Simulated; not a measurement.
# V_Cl (site 1) (0) in a 42-atom cell of Na2MgCl4 (Pbam), part 2 of 2

One charge state (0) of a vacancy in Na2MgCl4 (Pbam), run in a cell of 42 host atoms with 1 Cl taken out.

Plane-wave PAW DFT, r2SCAN; relaxation and single points of a defect supercell.

So far: Starting point; Relaxation, r2SCAN.

## 3. Single point on the relaxed structure

Level of this step: plane-wave PAW DFT, r2SCAN; single point of a neutral defect supercell on the structure relaxed with r2SCAN.

This run also reports how far each state near the gap is spread, and the spin density at the nuclei.

q0_M1.point/input.yaml reads:

```yaml
crystal:
  checkpoint: "../q0_M1.relax.run"
  host: checkpoint
basis:
  ecutwfc: 500
  xc_grid: 2
hamiltonian:
  xc: r2scan
kpoints:
  mp_grid: { grid: [1, 1, 1], shift: [0.25, 0.25, 0.25] }
magnetization:
  spin_polarized: true
  initial_magnetization: 1
  spin_locking: { lock_magnetization: hard }
scf:
  occupations: { method: fixed }
  max_iter: 80
output:
  forces: true
  eigenvalues: true
  charged_corrections:
    epsilon: [2.69, 2.75, 2.76]
    static_epsilon: [6.47, 9.04, 6.81]
    defect_position: [0.262152, 0.45633, 0.5]
  eigenstates: { localisation: true }
  populations: true
  efg: {}
  band_densities: [{ bands: [v1, v1] }, { bands: [c1, c1] }]
  write_density: true
  write_potential: true
  volumetric_format: npy
checkpoint:
  read: "../q0_M1.relax.run"
  write: "../q0_M1.point.run"
  compress: false
  write_wavefunctions: false
  write_every: 100000
```

On the command line:

```bash
> dft run input.yaml --threads 4 --pin off --max-ram 6594MiB --backend cpu --events-out ev --progress --plain --runs-dir out
```

Numbers of over 12 decimals in the logs are rounded to 6 here.

The program printed:

```text
[...]
crystal.checkpoint: the structure is that of <dir>, a `relax` run, at its step 4: its result, under r2scan at a charge of 0 e; 41 atoms read, 0 with a starting moment; crystal.structure_sha256 for this input is
[...]
Crystal: 41 atoms, lattice volume = 931.111 Å³
Basis set: ecut = 500 eV, 23611 PW (Γ), exchange–correlation on 108×180×180 points (8 copies of the dense FFT grid, shifted against one another)
Bands: 206, of which v1, the nominal top of the filled ones, is band 165 counted from 1 (164 counted from 0)
Symmetry: 1 space group operations
[...]
k-points: 1
[...]
Stability of the state it starts from, as read at its close in the collinear treatment: not read, because the mixer in use, unlike msr1, does not test its closes by its own steps (another_mixer); its run was given moments
Starting moments: Σ|m| = 1 μB on 41 of 41 sites; this step starts from the density that it was given
[...]
SCF iter   1: F=—  HF=-54426.972643 eV  |F-HF|=—  |Δ(HF+E_count)|=         —  Δρ=7.65e-7 (↑7.49e-7 ↓7.65e-7)  dr2=1.60e-8  dr2_τ=1.42e-10  dr2_m=1.48e-11  M=1.000 μB ∫|m|=1.036 μB  β_m=1.20  ethr=1.54e-11  ⟨swp⟩=3.5  Hψ=1015  notcnv=0
[...]
SCF iter   2: F=-54426.972643 eV  HF=-54426.972643 eV  |F-HF|=6.75e-9  |Δ(HF+E_count)|=   6.04e-9  Δρ=5.70e-7 (↑5.70e-7 ↓5.64e-7)  dr2=1.06e-8  dr2_τ=8.19e-11  dr2_m=7.66e-13  M=1.000 μB ∫|m|=1.036 μB  ethr=4.85e-12  ⟨swp⟩=5.5  Hψ=1797  notcnv=0
SCF 1 converged in 2 iterations: F = -54426.972643 eV  dr2 = 1.06e-8
[...]
this state was not tested for a lower state beside it, because the mixer in use, unlike msr1, does not test its closes by its own steps (another_mixer; see scf.mixing.algorithm and scf.lower_state_search)
SCF converged after 2 iterations
Magnetization: 1.0000 μB (165.0000 up, 164.0000 down)
Absolute magnetization: 1.0358 μB (∫|ρ↑−ρ↓|, with the PAW one-centre terms)
[...]
Per-site moments (μB) at R_I (Å): [(6.994321564458874e-5, 1.149757), (0.000603673, 1.147684), (5.788699586004542e-5, 1.145626), [... 38 left out ...]
Free energy (F): -54426.972643 eV
[...]
Internal energy: -54426.972643 eV  (E = F + TS)
E sigma→0 (E₀):  -54426.972643 eV
Fermi energy:    5.322628 (↑ 5.322628, ↓ 1.146845) eV
[...]
--- Forces (eV/Å), atoms counted from 1 ---
  atom   1  Na    -0.00083450    -0.00260143     0.00659733
  atom   2  Na     0.00304652     0.00303305     0.00379751
  [... 12 atoms left out ...]
  atom  15  Na    -0.00976406    -0.00560487    -0.00072925
  atom  16  Na    -0.00743390     0.00915575    -0.00025017
  atom  17  Na     0.00603474     0.00517923    -0.00281645
  [... 1 atom left out ...]
  atom  19  Mg     0.00423275    -0.00286516     0.00432357
  [... 3 atoms left out ...]
  atom  23  Cl    -0.00068243    -0.00282906    -0.00553144
  atom  24  Cl    -0.00167485    -0.00112698    -0.00444542
  [... 2 atoms left out ...]
  atom  27  Cl     0.00922060     0.00081318    -0.00306923
  [... 4 atoms left out ...]
  atom  32  Mg     0.00391385    -0.00057891    -0.00624865
  [... 3 atoms left out ...]
  atom  36  Cl     0.00092546    -0.01034351     0.00828045
  atom  37  Cl    -0.00292304     0.00818456     0.00522137
  [... 4 atoms left out ...]
  max |Σ_I F_I| component: 7.48e-3 eV/Å
--- PAW observables at the nuclei: V_zz in 10²¹ V/m², potentials from the cell's mean, atoms counted from 1 ---
  [... 28 lines on atoms farther from the defect left out ...]
  atom  15  Na V_zz =    +0.661565   η = 0.5597   by run symmetry: allowed
            electrostatic potential = -976.264315 V   contact ρ = 5892.520208 e/Å³   contact ρ_s (e/Å³): all electrons +0.154462, valence +0.146485
  atom  16  Na V_zz =    +0.727784   η = 0.5855   by run symmetry: allowed
[...]
atom  17  Na V_zz =    -0.491349   η = 0.6507   by run symmetry: allowed
[...]
atom  19  Mg V_zz =    -1.027364   η = 0.6178   by run symmetry: allowed
[...]
atom  23  Cl V_zz =    +3.143510   η = 0.3490   by run symmetry: allowed
[...]
atom  24  Cl V_zz =    +3.360572   η = 0.2684   by run symmetry: allowed
[...]
atom  27  Cl V_zz =    -4.489669   η = 0.4065   by run symmetry: allowed
[...]
atom  32  Mg V_zz =    -1.028479   η = 0.6141   by run symmetry: allowed
[...]
atom  36  Cl V_zz =    +3.144691   η = 0.3434   by run symmetry: allowed
[...]
atom  37  Cl V_zz =    +3.362024   η = 0.2818   by run symmetry: allowed
[...]
--- Band table (eV) ---
[...]
--- Löwdin populations: 41 sites ---
  site symbol       q [e]    m [muB]
     0     Na      8.2878     0.0005
     1     Na      8.2887     0.0010
  [... 12 atoms left out ...]
    14     Na      8.3445     0.0748
    15     Na      8.3319     0.0676
    16     Na      8.3096     0.0255
  [... 1 atom left out ...]
    18     Mg      8.5993     0.1771
  [... 3 atoms left out ...]
    22     Cl      7.6862     0.0159
    23     Cl      7.6836     0.0183
  [... 2 atoms left out ...]
    26     Cl      7.6946     0.0322
  [... 4 atoms left out ...]
    31     Mg      8.5973     0.1750
  [... 3 atoms left out ...]
    35     Cl      7.6859     0.0158
    36     Cl      7.6838     0.0184
  [... 4 atoms left out ...]
  spilling = 0.004553 (of n_electrons = 329.000000)
--- Band densities, each state counted as filled ---
  window                                       electrons  max residual (eV)  cut levels
  bands: [v1, v1]                    1.000000 + 1.000000             1.2e-4           0
  bands: [c1, c1]                    1.000000 + 1.000000             5.5e-5           0
```

It took 30 s on 4 threads of Arm Neoverse V2, shared host; peak memory 2.7 GiB; 1.9 min of CPU time.

States next to the filling edge at the first k-point, on the run's own zero (eigenstates.tsv). The participation number counts the atoms that a state is spread over, of 41; bands count from 0.

| spin | band | energy (eV) | occupation | participation | largest share on | share |
| --- | --- | --- | --- | --- | --- | --- |
| down | 158 | 0.962 | 1.00 | 19.6 | Cl40 | 0.10 |
| down | 159 | 0.996 | 1.00 | 19.6 | Cl14 | 0.11 |
| down | 160 | 1.021 | 1.00 | 18.4 | Cl13 | 0.11 |
| down | 161 | 1.053 | 1.00 | 18.2 | Cl12 | 0.11 |
| down | 162 | 1.062 | 1.00 | 20.7 | Cl39 | 0.08 |
| down | 163 | 1.147 | 1.00 | 20.3 | Cl40 | 0.08 |
| down | 164 | 6.671 | 0.00 | 8.8 | Mg32 | 0.21 |
| down | 165 | 7.913 | 0.00 | 35.0 | Mg32 | 0.05 |
| down | 166 | 8.269 | 0.00 | 24.6 | Mg19 | 0.11 |
| down | 167 | 8.521 | 0.00 | 26.8 | Cl27 | 0.08 |
| down | 168 | 8.675 | 0.00 | 29.3 | Mg20 | 0.07 |
| up | 159 | 0.990 | 1.00 | 19.7 | Cl14 | 0.11 |
| up | 160 | 1.016 | 1.00 | 18.0 | Cl13 | 0.11 |
| up | 161 | 1.048 | 1.00 | 18.0 | Cl12 | 0.11 |
| up | 162 | 1.056 | 1.00 | 20.7 | Cl39 | 0.08 |
| up | 163 | 1.141 | 1.00 | 20.1 | Cl40 | 0.09 |
| up | 164 | 5.323 | 1.00 | 6.0 | Mg19 | 0.27 |
| up | 165 | 7.734 | 0.00 | 26.3 | Mg32 | 0.11 |
| up | 166 | 8.005 | 0.00 | 17.8 | Mg19 | 0.16 |
| up | 167 | 8.332 | 0.00 | 22.7 | Cl27 | 0.10 |
| up | 168 | 8.624 | 0.00 | 34.1 | Mg20 | 0.07 |
| up | 169 | 8.752 | 0.00 | 32.7 | Cl40 | 0.05 |

Under r2SCAN at one point at (¼, ¼, ¼), the highest filled state is spin up, spread over 6 of 41 atoms, and the lowest empty one, 1.35 eV above it, is spin down, spread over 9 of 41 atoms.

Valence electrons by atom (Löwdin), nearest atoms first, with the excess over far atoms of the same element, which can also hold differences between inequivalent host sites (the log counts sites from 0):

| atom | distance from the centre (Å) | electrons | excess |
| --- | --- | --- | --- |
| Mg32 | 2.51 | 8.597 | 0.132 |
| Mg19 | 2.52 | 8.599 | 0.134 |
| Na16 | 2.91 | 8.332 | 0.043 |
| Na15 | 3.01 | 8.344 | 0.055 |
| Na17 | 3.49 | 8.310 | 0.020 |
| Cl37 | 3.49 | 7.684 | -0.005 |
| Cl24 | 3.50 | 7.684 | -0.005 |
| Cl27 | 3.55 | 7.695 | 0.006 |

The largest moments in the atoms' spheres: Mg19 0.04, Mg32 0.04, Cl27 0.03, Cl37 0.02, Cl24 0.02, Cl23 0.02 μB.

Contact couplings A = (2/3) μ0 ge μB gN μN ρs / (2S h), for each element's most abundant magnetic isotope:

| atom | isotope | distance from the centre (Å) | contact spin density (e/Å³) | A (MHz) |
| --- | --- | --- | --- | --- |
| Cl27 | 35Cl | 3.55 | 1.07 | 69.2 |
| Mg19 | 25Mg | 2.52 | 1.40 | -56.8 |
| Mg32 | 25Mg | 2.51 | 1.38 | -56.0 |
| Cl24 | 35Cl | 3.50 | 0.509 | 33.1 |
| Cl37 | 35Cl | 3.49 | 0.504 | 32.7 |
| Na15 | 23Na | 3.01 | 0.154 | 27.1 |
| Cl23 | 35Cl | 3.59 | 0.381 | 24.7 |
| Cl36 | 35Cl | 3.58 | 0.379 | 24.6 |
| Na16 | 23Na | 2.91 | 0.0988 | 17.3 |
| Cl14 | 35Cl | 3.79 | 0.265 | 17.2 |

Spin density in the ab plane at fractional z = 0.500, through the centre, with atoms of Na and Cl within 0.45 Å of it.

Ten even steps from '0' (-0.001 e/Å³) to '9' (0.060 e/Å³), each cell a mean:
```
0000000000000000000
0000000000000000000
0000000000000000000
0000000000000000000
0000000000000000000
0000000000000000000
0000000000000000000
0000000000000000000
0000000000000000000
0011122211000100110
1112345553101412311
1123468986200321100
1123578997300110000
1123457775310000000
0112334442100000000
0011122211000000000
0000011100000000000
0000000000000000000
0000000000000000000
0000000000000000000
0000000000000000000
0000000000000000000
0000000000000000000
0000000000000000000
```
Columns run along a (6.9 Å), rows up along b (11.9 Å). Atoms in or near the plane, at fractional coordinates: Na at (0.09, 0.69), Na at (0.91, 0.32), Na at (0.42, 0.18), Na at (0.59, 0.82), Cl at (0.24, 0.96), Cl at (0.76, 0.04), Cl at (0.76, 0.54).

Valence density in the ab plane at fractional z = 0.500, through the centre, with atoms of Na and Cl within 0.45 Å of it. It is the smooth field of the valence electrons, not physical close to the nuclei.

Values in e/Å³, 13 rows by 16 columns, each cell a mean:
```
 0  0  1  1  1  1  0  0  0  0  0  0  1  0  0  0
 0  0  0  1  1  0  0  0  1  4  2  0  0  0  0  0
 0  0  0  0  0  0  0  0  4 11  5  0  0  0  0  0
 3  8  4  0  0  0  0  0  0  0  0  0  0  0  0  0
 2  6  3  0  0  0  0  0  0  0  0  0  0  0  0  0
 0  0  0  0  0  0  0  0  0  0  1  1  1  1  1  0
 0  0  0  0  0  0  0  0  0  0  1  1  1  1  0  0
 0  0  0  0  0  0  0  0  0  0  0  0  0  0  0  0
 1  0  0  0  0  0  0  0  0  0  0  0  0  2 10  8
 0  0  0  0  0  0  0  0  0  0  0  0  0  1  3  2
 0  0  0  0  0  2 11  9  1  0  0  0  0  0  0  0
 0  0  0  0  0  0  1  1  0  0  0  1  1  1  0  0
 0  0  0  1  1  0  0  0  0  0  1  2  1  2  1  0
```
Columns run along a (6.9 Å), rows up along b (11.9 Å). Atoms in or near the plane, at fractional coordinates: Na at (0.09, 0.69), Na at (0.91, 0.32), Na at (0.42, 0.18), Na at (0.59, 0.82), Cl at (0.24, 0.96), Cl at (0.76, 0.04), Cl at (0.76, 0.54).

Electrostatic potential energy in the ab plane at fractional z = 0.500, through the centre, with atoms of Na and Cl within 0.45 Å of it. With pseudopotentials it is smooth inside the atoms' cores, unlike the true potential.

Ten even steps from '0' (-51 eV) to '9' (9 eV), each cell a mean:
```
9962004899999877899
9972014899999999999
9997678998778999999
9999999997203899999
9999999986102799999
8888999998767899999
5226899999999999998
3004899999999999998
7557999999999999999
9999999999998545799
9999999999996100489
9999999999997201599
9999999999999867899
9999999999999999999
8999999999999999878
7999999999999998412
6899999999999997200
8999999889999998756
9999997446899999999
9999985002799999999
9999997336899999999
9999999888998534799
9999999999997100389
9986457999997311589
```
Columns run along a (6.9 Å; values clipped at the 3rd and 97th percentile), rows up along b (11.9 Å). Atoms in or near the plane, at fractional coordinates: Na at (0.09, 0.69), Na at (0.91, 0.32), Na at (0.42, 0.18), Na at (0.59, 0.82), Cl at (0.24, 0.96), Cl at (0.76, 0.04), Cl at (0.76, 0.54).

## 4. Summary of results

```json
{"charge": "0", "total moment": "1.00 μB, locked in the input", "energy gained in the first finished relaxation of this state as set up": "0.19 eV, from the randomly displaced start", "largest displacement from the ideal sites": "0.13 Å", "atoms nearest to the centre": "Mg 2.51, Mg 2.52, Na 2.91, Na 3.01, Na 3.49, Cl 3.49, Cl 3.50, Cl 3.55 Å", "highest filled state at the first k-point": "spin up, spread over 6 of 41 atoms", "lowest empty state at the first k-point": "1.35 eV above it, spin down, spread over 9 of 41 atoms", "largest contact hyperfine coupling": "69 MHz (35Cl, Cl27)"}
```

At charge 0 the cell relaxes by 0.19 eV from its start (a figure that depends in part on that start) in its first finished relaxation; after the last one (r2SCAN) atoms stand up to 0.13 Å from the ideal sites; at the first k-point the highest filled state is spread over 6 of 41 atoms and the lowest empty one lies 1.35 eV above it. The energy fell by 0.189 eV from the randomly displaced start; against the sites as typed, Cl27 ends farthest off, by 0.13 Å, once the mean shift is taken out. Keep in mind: one k-point off the zone centre stands for the whole zone; the images are only 6.9 Å apart; r2SCAN makes the gap too small and tends to spread out bound carriers.

[Logs are printed without paths, hosts, clocks, repeated set-up lines and the standing remarks that a program may print on its own settings, such as how far it seeks lower states.]

[Hosts, paths, dates, database ids (printed as entryN), source tags and the programs' standing remarks are cut or masked in the printed files.]

[A defect's name tells the site on which it was built; relaxed atoms can leave that site.]

[For some hosts the program warned that the k-mesh of the response run may be too coarse for force constants and the static dielectric constant; such warnings are not shown here.]
